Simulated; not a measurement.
# GeS (Pnma): a band-gap study from PBE to G0W0 at the band limit, part 2 of 3

Wanted: the gap of GeS (Pnma) by functionals, hybrids and G0W0, carried to the basis limit, with what remains uncertain.

Density functionals, hybrids, G0W0, plane waves, PAW. Known limits of the many-body steps: not at the basis limit; no spin-orbit coupling; coarse k mesh.

So far. Step 5 (PBE+SOC): The gap is that of PBE. Step 6 (HSE06): The gap stands +0.55 eV against PBE.

In doubt: masses and optical values from hybrid runs of this build are listed as unsure (step 12), which bears on the screening that GW takes from such a start.

### Step 7. PBE0

PBE0 keeps its quarter of exact exchange at all distances, which suits crystals with ε∞ near 4 best.

This step: DFT, PBE0, plane waves, PAW.

input.yaml reads:

```yaml
crystal:
  lattice:
    - [10.481, 0.0, 0.0]
    - [0.0, 3.646, 0.0]
    - [0.0, 0.0, 4.299]
  atoms:
    - { symbol: Ge, position: [0.1221, 0.25, 0.1277] }
    - { symbol: Ge, position: [0.3779, 0.75, 0.6277] }
    - { symbol: Ge, position: [0.6221, 0.25, 0.3723] }
    - { symbol: Ge, position: [0.8779, 0.75, 0.8723] }
    - { symbol: S, position: [0.8495, 0.25, 0.5023] }
    - { symbol: S, position: [0.6505, 0.75, 0.0023] }
    - { symbol: S, position: [0.3495, 0.25, 0.9977] }
    - { symbol: S, position: [0.1505, 0.75, 0.4977] }
kpoints:
  mp_grid: { grid: [2, 4, 4] }
  band_path:
    path:
      - [0.0, 0.0, 0.0]
      - [0.5, 0.0, 0.0]
      - [0.5, 0.5, 0.0]
      - [0.0, 0.5, 0.0]
      - [0.0, 0.0, 0.5]
      - [0.5, 0.0, 0.5]
      - [0.5, 0.5, 0.5]
      - [0.0, 0.5, 0.5]
      - [0.0, 0.0, 0.3]
    npoints: 1
hamiltonian:
  xc: pbe0
scf:
  occupations: { method: fixed }
  n_extra_bands: 6
output:
  eigenvalues: true
```

Run with:

```sh
> dft run input.yaml --threads 2 --pin off --max-ram 92160MiB --backend cuda --events-out ev --progress --plain --runs-dir out --devices 1 --max-vram 13GiB  # rebuilt from the run's record
```

Numbers of over 12 decimals in the logs are rounded to 6 here.

Output:

```text
[...]
GPUs: using 1 of 1 available (devices: 1).
[...]
GPU FFT provider: cuFFT
GPU libraries: cuBLAS 13.8.2, cuFFT 12.4.0, cuSOLVER 12.3.4
Crystal: 8 atoms, lattice volume = 164.281 Å³
Basis set: ecut = 420 eV, 3225 PW (Γ)
Bands: 46, of which v1, the nominal top of the filled ones, is band 40 counted from 1 (39 counted from 0)
Symmetry: 8 space group operations
[...]
k-points: 18 of 32
[...]
Fermi energy:    6.863896 eV
[...]
--- Band table (eV; the first three rows and the last of 18) ---
  k-point 0: bands = [... 36 lower, 4.9167, 5.8474, 5.9069, 6.8639, 9.2476, 10.7926, 11.0528, 11.4091, ... 2 higher]
  k-point 1: bands = [... 36 lower, 4.9976, 5.6937, 6.6159, 6.8171, 9.6981, 10.1025, 10.6768, 11.0776, ... 2 higher]
  k-point 2: bands = [... 36 lower, 5.8568, 5.8568, 6.8080, 6.8080, 9.8875, 9.8875, 10.8063, 10.8063, ... 2 higher]
  k-point 17: bands = [... 36 lower, 5.1919, 5.1919, 5.1919, 5.1919, 11.0919, 11.0919, 11.0919, 11.0919, ... 2 higher]
[key lines of the parts left out:]
Free energy (F): -20796.128410 eV
```

Elapsed: 36 s, on 1 × NVIDIA H100 80GB HBM3 (shared by 6 runs) with 2 threads of AMD EPYC 7R13 (Zen 3), shared host; peak memory 1.4 GiB.

This step gave:

| Item | Value |
| --- | --- |
| gap | 2.301 eV |
| valence top at | k = (0.000, 0.000, 0.300) |
| conduction bottom at | Γ |
| least direct gap | 2.384 eV |

The gap stands +1.18 eV against PBE.

### Step 8. Dielectric tensor

The response to a uniform field gives ε∞, a yardstick for the screening that GW builds on its mesh.

This step: dielectric response by perturbation theory, PBE, plane waves, PAW.

input.yaml: that of step 7 with these lines changed.

```diff
@@ -15,21 +15,7 @@
 kpoints:
-  mp_grid: { grid: [2, 4, 4] }
-  band_path:
-    path:
-      - [0.0, 0.0, 0.0]
-      - [0.5, 0.0, 0.0]
-      - [0.5, 0.5, 0.0]
-      - [0.0, 0.5, 0.0]
-      - [0.0, 0.0, 0.5]
-      - [0.5, 0.0, 0.5]
-      - [0.5, 0.5, 0.5]
-      - [0.0, 0.5, 0.5]
-      - [0.0, 0.0, 0.3]
-    npoints: 1
+  mp_grid: { grid: [2, 6, 6] }
 hamiltonian:
-  xc: pbe0
+  xc: pbe
 scf:
   occupations: { method: fixed }
-  n_extra_bands: 6
-output:
-  eigenvalues: true
+dielectric: {}
```

Output:

```text
GPUs: using 1 of 1 available (devices: 1).
[...]
GPU FFT provider: cuFFT
GPU libraries: cuBLAS 13.8.2, cuFFT 12.4.0, cuSOLVER 12.3.4
Crystal: 8 atoms, lattice volume = 164.281 Å³
Basis set: ecut = 420 eV, 3225 PW (Γ), exchange–correlation on 144×60×60 points (8 copies of the dense FFT grid, shifted against one another)
Bands: 48, of which v1, the nominal top of the filled ones, is band 40 counted from 1 (39 counted from 0)
Symmetry: 8 space group operations
k-points: 40 of 72 (irreducible under 1 space group operation, time reversal used)
[...]
GPU buffer pool allocated for 64800 grid points (all kernels)
[...]
SCF iter   1: F=—  HF=-20790.246311 eV  |F-HF|=—  |Δ(HF+E_count)|=         —  Δρ=1.79e-3  dr2=8.80e-3  ethr=1.77e-3  ⟨swp⟩=5.0  Hψ=6301  notcnv=0  defer=207
[...]
SCF iter   8: F=-20790.243831 eV  HF=-20790.243831 eV  |F-HF|=1.24e-10  |Δ(HF+E_count)|=   2.04e-9  Δρ=2.63e-7  dr2=8.85e-11  ethr=1.00e-12  ⟨swp⟩=7.5  Hψ=7336  notcnv=0
SCF 1 converged in 8 iterations: F = -20790.243831 eV  dr2 = 8.85e-11
[...]
the response reads at least the filled bands of the reference SCF and the lowest empty band at each k-point, and that SCF's band table does not vouch for those bands. The notice of the band table in this run's record says why
[...]
SCF converged after 8 iterations
Free energy (F): -20790.243831 eV
[...]
Internal energy: -20790.243831 eV  (E = F + TS)
E sigma→0 (E₀):  -20790.243831 eV
Fermi energy:    7.567810 eV
[...]
--- Band table (eV; the first three rows and the last of 40) ---
  k-point 0: bands = [... 36 lower, 5.9018, 6.7191, 6.7272, 7.5678, 8.6943, 10.1432, 10.3491, 10.6185, ... 4 higher]
  k-point 1: bands = [... 36 lower, 5.9876, 6.2600, 7.1550, 7.4597, 8.8337, 9.9540, 10.3707, 10.4353, ... 4 higher]
  k-point 2: bands = [... 36 lower, 5.9744, 7.1021, 7.1693, 7.5414, 9.1554, 9.4744, 9.6899, 10.1499, ... 4 higher]
  k-point 39: bands = [... 36 lower, 6.1320, 6.1320, 6.1320, 6.1320, 10.4098, 10.4098, 10.4098, 10.4098, ... 4 higher]
--- Dielectric response (ions clamped): 3 representative field directions + reference, inside a basis on a mesh of 1008 k-points (Σ response iterations 15) ---
  ε∞ (high-frequency dielectric tensor):
       13.409877     0.000000     0.000000
        0.000000    13.573166     0.000000
        0.000000     0.000000    12.542013
  Born effective charges Z* (e; rows j = field, columns β = displacement):
    site 0:
         2.97969    0.00000    0.12598
        -0.00000    3.20678    0.00000
        -0.76418    0.00000    2.61108
    site 1:
         2.97969    0.00000   -0.12598
         0.00000    3.20678    0.00000
[...]
site 2:
[...]
site 3:
[...]
site 4:
[...]
site 5:
[...]
site 6:
[...]
0.85478   -0.00000   -2.61108
    site 7:
        -2.97969   -0.00000   -0.79246
        -0.00000   -3.20678   -0.00000
        -0.85478   -0.00000   -2.61108
  Z* charge neutrality: 5.700e-3 e pre-enforcement
  solved inside a basis spanned on kpoints, on 6×14×12 k-points: ε∞ is read to err by 6.4e-2, Z* by 2.0e-2 e (field_mesh: kpoints solves on kpoints); Z* is corrected for what the basis lacks
```

Run time: 65 s. Hardware: 1 × NVIDIA H100 80GB HBM3 (shared by 6 runs) with 2 threads; peak memory 5.1 GiB; 78 s of CPU time.

This step gave:

* stated error of ε∞: 0.064

One over ε∞ averages 0.08, well under the quarter of exact exchange in PBE0, which by this rule of thumb may open the gap too far.

High-frequency dielectric tensor:

```
13.41  0.00  0.00
 0.00 13.57  0.00
 0.00  0.00 12.54
```

### Step 9. G0W0, 2×4×4 mesh, 173 empty bands, screening to 60 eV

G0W0 replaces the xc potential by the self-energy, built once from these orbitals. Only a window of levels is corrected, while the sums run over the empty bands that the input names.

This step: G0W0 on PBE, plane waves, PAW.

input.yaml: that of step 8 with these lines changed.

```diff
@@ -15,3 +15,3 @@
 kpoints:
-  mp_grid: { grid: [2, 6, 6] }
+  mp_grid: { grid: [2, 4, 4] }
 hamiltonian:
@@ -20,2 +20,7 @@
   occupations: { method: fixed }
-dielectric: {}
+gw:
+  n_empty_bands: 173
+  ecut_chi: 60
+  qp_bands: [v2, c2]
+  qp_kpoints: band_edges
+  screening: { model: contour_deformation }
```

Output:

```text
GPUs: using 1 of 1 available (devices: 1).
[...]
GPU FFT provider: cuFFT
GPU libraries: cuBLAS 13.8.2, cuFFT 12.4.0, cuSOLVER 12.3.4
Crystal: 8 atoms, lattice volume = 164.281 Å³
Basis set: ecut = 420 eV, 3225 PW (Γ)
Bands: 48, of which v1, the nominal top of the filled ones, is band 40 counted from 1 (39 counted from 0)
Symmetry: 8 space group operations
[...]
k-points: 18 of 32
[...]
1    42      9.4677    -9.1418    -3.6202   -13.1848  0.7743     9.8933     9.8906  root
[...]
15    39      6.0847   -15.8776     1.8071   -13.9329  0.7447     5.9467     5.9471  root
    15    40      6.0847   -15.8776     1.8071   -13.9329  0.7447     5.9467     5.9471  root
    15    41      9.4021    -9.1269    -3.5041   -13.0221  0.7708     9.7955     9.7932  root
    15    42      9.4021    -9.1269    -3.5041   -13.0221  0.7708     9.7955     9.7932  root
[key lines of the parts left out:]
SCF converged after 6 iterations
Free energy (F): -20790.260888 eV
Fermi energy:    7.566036 eV
```

The job ended after 14 s (1 × NVIDIA H100 80GB HBM3 (shared by 6 runs) with 2 threads; peak memory 1.4 GiB).

This step gave:

- bands summed: 213
- RPA ε∞ on this mesh (eigenvalues): 11.13, 11.68, 16.09
- plane waves in the screening matrix: 185
- G0W0 gap on the mesh: 1.419 eV
- k of the valence top: 0, 0, 0
- k of the conduction bottom: 0, 0, 0
- starting gap on the mesh: 1.127 eV
- least direct G0W0 gap on the computed points: 1.419 eV

The gap on the mesh goes from 1.13 eV to 1.42 eV, a correction of +0.29 eV. Between the two edge states, bare exchange in place of the xc potential would open the gap by 5.19 eV, and correlation takes back 4.90 eV.

### Step 10. G0W0, 2×4×4 mesh, 490 empty bands, screening to 120 eV

Bands and screening cutoff are moved together, since each hides the error of the other.

input.yaml: that of step 9 with these lines changed.

```diff
@@ -21,4 +21,4 @@
 gw:
-  n_empty_bands: 173
-  ecut_chi: 60
+  n_empty_bands: 490
+  ecut_chi: 120
   qp_bands: [v2, c2]
```

Output:

```text
GPUs: using 1 of 1 available (devices: 1).
[...]
GPU FFT provider: cuFFT
GPU libraries: cuBLAS 13.8.2, cuFFT 12.4.0, cuSOLVER 12.3.4
Crystal: 8 atoms, lattice volume = 164.281 Å³
Basis set: ecut = 420 eV, 3225 PW (Γ)
Bands: 48, of which v1, the nominal top of the filled ones, is band 40 counted from 1 (39 counted from 0)
Symmetry: 8 space group operations
[...]
k-points: 18 of 32
[...]
1    42      9.4677    -9.1418    -3.9197   -13.1848  0.7719     9.5912     9.5909  root
[...]
15    39      6.0847   -15.8776     1.4853   -13.9329  0.7421     5.6209     5.6253  root
    15    40      6.0847   -15.8776     1.4853   -13.9329  0.7421     5.6209     5.6253  root
    15    41      9.4021    -9.1269    -3.7927   -13.0221  0.7683     9.5047     9.5045  root
    15    42      9.4021    -9.1269    -3.7927   -13.0221  0.7683     9.5047     9.5045  root
[key lines of the parts left out:]
SCF converged after 6 iterations
Free energy (F): -20790.260888 eV
Fermi energy:    7.566036 eV
```

Wall time 30 s (1 × NVIDIA H100 80GB HBM3 (shared by 6 runs) with 2 threads); peak memory 2.4 GiB.

Numbers from this step:

```yaml
bands_summed: 530
rpa_eps_infinity_on_this_mesh_eigenvalues: 11.06, 11.59, 16.03
plane_waves_in_the_screening_matrix: 487
g0w0_gap_on_the_mesh: 1.529 eV
k_of_the_valence_top: 0, 0, 0
k_of_the_conduction_bottom: 0, 0, 0
starting_gap_on_the_mesh: 1.127 eV
least_direct_g0w0_gap_on_the_computed_points: 1.529 eV
```

Against the run with 2×4×4 mesh, 173 empty bands, screening to 60 eV, the gap moves by +0.11 eV.

### Step 11. G0W0, 2×4×4 mesh, 1055 empty bands, screening to 200 eV

input.yaml: that of step 10 with these lines changed.

```diff
@@ -21,4 +21,4 @@
 gw:
-  n_empty_bands: 490
-  ecut_chi: 120
+  n_empty_bands: 1055
+  ecut_chi: 200.0
   qp_bands: [v2, c2]
```

Output:

```text
GPUs: using 1 of 1 available (devices: 1).
[...]
GPU FFT provider: cuFFT
GPU libraries: cuBLAS 13.8.2, cuFFT 12.4.0, cuSOLVER 12.3.4
Crystal: 8 atoms, lattice volume = 164.281 Å³
Basis set: ecut = 420 eV, 3225 PW (Γ)
Bands: 48, of which v1, the nominal top of the filled ones, is band 40 counted from 1 (39 counted from 0)
Symmetry: 8 space group operations
[...]
k-points: 18 of 32
[...]
GPU buffer pool allocated for 54000 grid points (all kernels)
[...]
SCF iter   1: F=—  HF=-20790.263277 eV  |F-HF|=—  |Δ(HF+E_count)|=         —  Δρ=1.66e-3  dr2=7.45e-3  ethr=1.77e-3  ⟨swp⟩=4.9  Hψ=2842  notcnv=0  defer=91
[...]
SCF iter   6: F=-20790.260888 eV  HF=-20790.260888 eV  |F-HF|=8.83e-8  |Δ(HF+E_count)|=   5.79e-7  Δρ=7.03e-6  dr2=5.69e-8  ethr=1.25e-10  ⟨swp⟩=8.8  Hψ=2925  notcnv=0
SCF 1 converged in 6 iterations: F = -20790.260888 eV  dr2 = 5.69e-8
[...]
G₀W₀ screening: q 1/18
[... further progress lines ...]
SCF converged after 6 iterations
Free energy (F): -20790.260888 eV
[...]
Internal energy: -20790.260888 eV  (E = F + TS)
E sigma→0 (E₀):  -20790.260888 eV
Fermi energy:    7.566036 eV
[...]
--- Band table (eV; the first three rows and the last of 18) ---
  k-point 0: bands = [... 36 lower, 5.9035, 6.7165, 6.7253, 7.5660, 8.6927, 10.1448, 10.3521, 10.6213, ... 4 higher]
  k-point 1: bands = [... 36 lower, 5.9501, 6.5244, 7.3105, 7.4823, 9.0925, 9.4677, 10.0258, 10.3660, ... 4 higher]
  k-point 2: bands = [... 36 lower, 6.6146, 6.6146, 7.3829, 7.3829, 9.3024, 9.3024, 10.1717, 10.1717, ... 4 higher]
  k-point 17: bands = [... 36 lower, 6.1299, 6.1299, 6.1299, 6.1299, 10.4090, 10.4090, 10.4090, 10.4090, ... 4 higher]
[...]
0    39      6.7253   -16.7438     1.5839   -14.5697  0.7379     6.1276     6.1352  root
     0    40      7.5660   -17.0006     1.0016   -15.4705  0.7473     7.0334     7.0376  root
     0    41      8.6927    -8.5104    -3.7178   -12.1730  0.7741     8.6375     8.6375  root
     0    42     10.1448    -7.7734    -4.2247   -11.9632  0.7651    10.1099    10.1099  root
     1    39      7.3105   -16.8323     0.9719   -15.3388  0.7477     6.7847     6.7889  root
     1    40      7.4823   -17.0280     0.9059   -15.5942  0.7483     6.9503     6.9544  root
     1    41      9.0925    -8.4534    -3.8853   -12.3172  0.7714     9.0710     9.0710  root
     1    42      9.4677    -9.1418    -4.0552   -13.1848  0.7716     9.4556     9.4556  root
     2    39      7.3829   -16.3642     0.5150   -15.3674  0.7544     6.8979     6.9011  root
     2    40      7.3829   -16.3642     0.5150   -15.3674  0.7544     6.8979     6.9011  root
     2    41      9.3024    -9.5743    -3.8394   -13.3753  0.7695     9.2639     9.2639  root
     2    42      9.3024    -9.5743    -3.8394   -13.3753  0.7695     9.2639     9.2639  root
     3    39      6.9774   -16.2723     1.1510   -14.5368  0.7466     6.3868     6.3930  root
     3    40      7.2252   -16.7428     0.9243   -15.2478  0.7502     6.6495     6.6545  root
     3    41      9.1132    -8.4109    -3.8606   -12.2199  0.7717     9.0616     9.0615  root
     3    42      9.1524    -8.5000    -3.9512   -12.4250  0.7716     9.1262     9.1261  root
     4    39      6.7962   -16.3693     1.2381   -14.5445  0.7447     6.2032     6.2096  root
     4    40      7.0437   -16.5089     1.0839   -14.8505  0.7481     6.4636     6.4692  root
     4    41      9.0827    -9.1098    -3.8837   -12.9766  0.7717     9.0658     9.0658  root
     4    42      9.7581    -8.2180    -4.0800   -12.2875  0.7669     9.7477     9.7477  root
     6    39      6.4590   -16.1717     1.2409   -14.3482  0.7442     5.8698     5.8764  root
     6    40      6.4590   -16.1717     1.2409   -14.3482  0.7442     5.8698     5.8764  root
     6    41      9.1265    -8.0841    -3.8256   -11.8454  0.7731     9.0622     9.0621  root
     6    42      9.1265    -8.0841    -3.8256   -11.8454  0.7731     9.0622     9.0621  root
[...]
12    39      7.1238   -16.7022     1.1011   -15.0361  0.7473     6.5535     6.5587  root
    12    40      7.1238   -16.7022     1.1011   -15.0361  0.7473     6.5535     6.5587  root
    12    41      9.4328    -8.9026    -3.9192   -12.7979  0.7671     9.4090     9.4089  root
    12    42      9.4328    -8.9026    -3.9192   -12.7979  0.7671     9.4090     9.4089  root
    15    39      6.0847   -15.8776     1.3362   -13.9329  0.7418     5.4683     5.4762  root
    15    40      6.0847   -15.8776     1.3362   -13.9329  0.7418     5.4683     5.4762  root
    15    41      9.4021    -9.1269    -3.9263   -13.0221  0.7679     9.3710     9.3709  root
    15    42      9.4021    -9.1269    -3.9263   -13.0221  0.7679     9.3710     9.3709  root
```

It took 69 s on 1 × NVIDIA H100 80GB HBM3 (shared by 6 runs) with 2 threads; peak memory 5.1 GiB.

Numbers from this step:

```yaml
bands_summed: 1095
rpa_eps_infinity_on_this_mesh_eigenvalues: 11.05, 11.57, 16.02
plane_waves_in_the_screening_matrix: 1057
q_points_in_the_mesh: 32
g0w0_gap_on_the_mesh: 1.600 eV
k_of_the_valence_top: 0, 0, 0
k_of_the_conduction_bottom: 0, 0, 0
starting_gap_on_the_mesh: 1.127 eV
z_at_the_valence_top: 0.7473
z_at_the_conduction_bottom: 0.7741
least_direct_g0w0_gap_on_the_computed_points: 1.600 eV
```

Against the run with 2×4×4 mesh, 490 empty bands, screening to 120 eV, the gap moves by +0.07 eV.

Limits: finite bands, cutoff and mesh; no spin-orbit coupling; coarse k mesh. v1 is the top filled band, c1 the lowest empty one. The levels before and after the correction (eV, zero at the valence-band top of each column):

|  | conduction bottom | valence top |
| --- | --- | --- |
| Kohn-Sham | 1.13 | 0.00 |
| G0W0 | 1.60 | 0.00 |

|  | level | occupation | energy (eV) |
| --- | --- | --- | --- |
| Kohn-Sham | Γ v2 | 2 | -0.841 |
| Kohn-Sham | Γ v1 | 2 | 0.000 |
| Kohn-Sham | Γ c1 | 0 | 1.127 |
| Kohn-Sham | Γ c2 | 0 | 2.579 |
| G0W0 | Γ v2 | 2 | -0.902 |
| G0W0 | Γ v1 | 2 | 0.000 |
| G0W0 | Γ c1 | 0 | 1.600 |
| G0W0 | Γ c2 | 0 | 3.072 |

How the two edges are built up, in eV (the quasiparticle level is the starting level plus Σx plus Σc less Vxc):

| run | edge | start | Σx | Σc | Vxc | Z | QP |
| --- | --- | --- | --- | --- | --- | --- | --- |
| 213 bands | valence top | 7.57 | -17.00 | 1.57 | -15.47 | 0.75 | 7.61 |
| 213 bands | conduction bottom | 8.69 | -8.51 | -3.33 | -12.17 | 0.78 | 9.03 |
| 530 bands | valence top | 7.57 | -17.00 | 1.19 | -15.47 | 0.75 | 7.22 |
| 530 bands | conduction bottom | 8.69 | -8.51 | -3.60 | -12.17 | 0.77 | 8.75 |
| 1095 bands | valence top | 7.57 | -17.00 | 1.00 | -15.47 | 0.75 | 7.04 |
| 1095 bands | conduction bottom | 8.69 | -8.51 | -3.72 | -12.17 | 0.77 | 8.64 |

### Step 12. G0W0@HSE06, 2×4×4 mesh, 1055 empty bands, screening to 200 eV

The same correction from a different start measures what one shot leaves open.

This step: G0W0 on HSE06, plane waves, PAW.

input.yaml: that of step 11 with these lines changed.

```diff
@@ -17,3 +17,3 @@
 hamiltonian:
-  xc: pbe
+  xc: hse06
 scf:
```

Output:

```text
GPUs: using 1 of 1 available (devices: 1).
[...]
GPU FFT provider: cuFFT
GPU libraries: cuBLAS 13.8.2, cuFFT 12.4.0, cuSOLVER 12.3.4
Crystal: 8 atoms, lattice volume = 164.281 Å³
Basis set: ecut = 420 eV, 3225 PW (Γ)
Bands: 48, of which v1, the nominal top of the filled ones, is band 40 counted from 1 (39 counted from 0)
Symmetry: 8 space group operations
[...]
k-points: 18 of 32
[...]
1    41      9.3681    -8.1554    -3.8172   -11.8284  0.7958     9.2241     9.2239  root
     1    42      9.7850    -8.8606    -4.0056   -12.7049  0.7953     9.6239     9.6236  root
[...]
15    39      5.6117   -15.8683     1.2310   -14.3236  0.7702     5.2966     5.2980  root
    15    40      5.6117   -15.8683     1.2310   -14.3236  0.7702     5.2966     5.2980  root
    15    41      9.6759    -8.7470    -3.8610   -12.4524  0.7927     9.5206     9.5202  root
    15    42      9.6759    -8.7470    -3.8610   -12.4524  0.7927     9.5206     9.5202  root
[key lines of the parts left out:]
Free energy (F): -20795.362250 eV
Fermi energy:    7.214256 eV
```

It took 4.4 min on 1 × NVIDIA H100 80GB HBM3 (shared by 6 runs) with 2 threads; peak memory 5.5 GiB.

This step gave:

```yaml
bands_summed: 1095
rpa_eps_infinity_on_this_mesh_eigenvalues: 8.674, 9.089, 11.11
plane_waves_in_the_screening_matrix: 1057
g0w0_gap_on_the_mesh: 1.863 eV
k_of_the_valence_top: 0, 0, 0
k_of_the_conduction_bottom: 0, 0, 0
starting_gap_on_the_mesh: 1.710 eV
least_direct_g0w0_gap_on_the_computed_points: 1.863 eV
```

Against the run with 2×4×4 mesh, 1055 empty bands, screening to 200 eV on PBE, the gap moves by +0.26 eV, while the start moved by +0.58 eV.

(Part 2 of 3 ends here.)

[Paths, hosts, dates, memory and timing lines, banners, echoed tables and standing remarks are left out of the program output.]

[Logs are printed without paths, hosts, clocks, repeated set-up lines and the standing remarks that a program may print on its own settings, such as how far it seeks lower states.]

[Runs of the session that timed out or met a known fault of the program may be left out.]

[Cells called generated may have been cut or substituted from an entry of the Crystallography Open Database or the Materials Project.]

[Hosts, paths, dates, database ids (printed as entryN), source tags and the programs' standing remarks are cut or masked in the printed files.]
